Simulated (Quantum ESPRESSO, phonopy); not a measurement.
# RbBr: gap against volume, fitted and tested on a withheld row

The database entry behind the starting cell differs from later determinations by our own check (about 0.5 % short), so it need not match the best structure at ambient conditions.

System: RbBr, 1 Rb and 1 Br in the cell, space group Fm-3m. From the study “Grüneisen parameters and expansion of RbBr (Fm-3m)”.

Method: DFT PBE+D3(BJ), scalar-relativistic, plane waves, GBRV ultrasoft pseudopotentials (Quantum ESPRESSO 7.5). Settings shared by all rows: cutoff 40 Ry. The supercell is 8.2 Å across at its narrowest and was not tested against a larger one: only its own wavevectors are exact, and acoustic branches between them, with the entropy at low temperature, can be off.

Results; the value marked ? is withheld:

| volume (Å³/atom) | gap (eV) |
| --- | --- |
| 39.937 | 4.385 |
| 40.752 | 4.333 |
| 41.567 | ? |
| 42.382 | 4.237 |
| 43.197 | 4.191 |
| 44.216 | 4.137 |

**Question.** Fit the rows given and predict the gap at volume = 41.567 Å³/atom.

**Law.** While the same band edges bound the gap, it moves smoothly with the deformation; a parabola in u = ln(V/42.382) holds the slope and its change. In symbols, E_g = c0 + c1 u + c2 u², with gap in eV.

**Fit.** Least squares on 5 rows gives c0 = 4.23663, c1 = -2.41118 and c2 = 1.3978.

| volume (Å³/atom) | u | computed | fit | computed − fit |
| --- | --- | --- | --- | --- |
| 39.937 | -0.059421 | 4.385 | 4.3848 | 0.0002 |
| 40.752 | -0.039219 | 4.333 | 4.3333 | -0.0003 |
| 42.382 | 0 | 4.237 | 4.2366 | 0.0004 |
| 43.197 | 0.019047 | 4.191 | 4.1912 | -0.0002 |
| 44.216 | 0.042363 | 4.137 | 4.1370 | 0.0000 |

The slope at u = 0 is -2.41 eV per unit of ln V, the volume deformation potential of the gap.

**Prediction.** At volume = 41.567 Å³/atom, u = -0.019417, so the law predicts 4.2840 eV. The computed value is 4.284 eV, within one unit of its last digit of the prediction. The row lies between fitted rows, so this is an interpolation. The miss is of the size of the rounding of the printed values.

Wall times in the study that this comes from, which may hold more runs than are used here (PBE+D3(BJ), RbBr, cutoff 40 Ry), on shared hosts:

| program | run | atoms | k-mesh | supercell | hardware | runs | wall time |
| --- | --- | --- | --- | --- | --- | --- | --- |
| Quantum ESPRESSO's pw.x | SCF | 2 | 4×4×4 | – | 8 MPI ranks of Arm Neoverse N1 | 1 | 3.5 s |
| Quantum ESPRESSO's pw.x | cell relaxation | 2 | 6×6×6 | – | 8 MPI ranks of Arm Neoverse N1 | 1 | 27 s |
| Quantum ESPRESSO's pw.x | SCF | 2 | 8×8×8 | – | 8 MPI ranks of Arm Neoverse N1 | 6 | 6.3 to 6.9 s each |
| Quantum ESPRESSO's d3hess.x | Hessian of the dispersion term | 2 | 8×8×8 | – | 1 thread of Arm Neoverse N1 | 5 | 2.1 to 2.2 s each |
| Quantum ESPRESSO's ph.x | phonons by linear response | 2 | 8×8×8 | – | 8 MPI ranks of Arm Neoverse N1 | 6 | 2 to 2.2 min each |
| Quantum ESPRESSO's pw.x | SCF | 16 in the unit cell | 2×2×2 | 2×2×2 | 4 MPI ranks of Arm Neoverse N1 | 7 | 3.2 to 3.9 min each |

Each time is that of one step. Some steps read the files of earlier runs, which need not all be listed here.

[Hosts, paths, dates, database ids (printed as entryN), source tags and the programs' standing remarks are cut or masked in the printed files.]

[A step with changed settings may run another functional than the one named; its input shows which.]
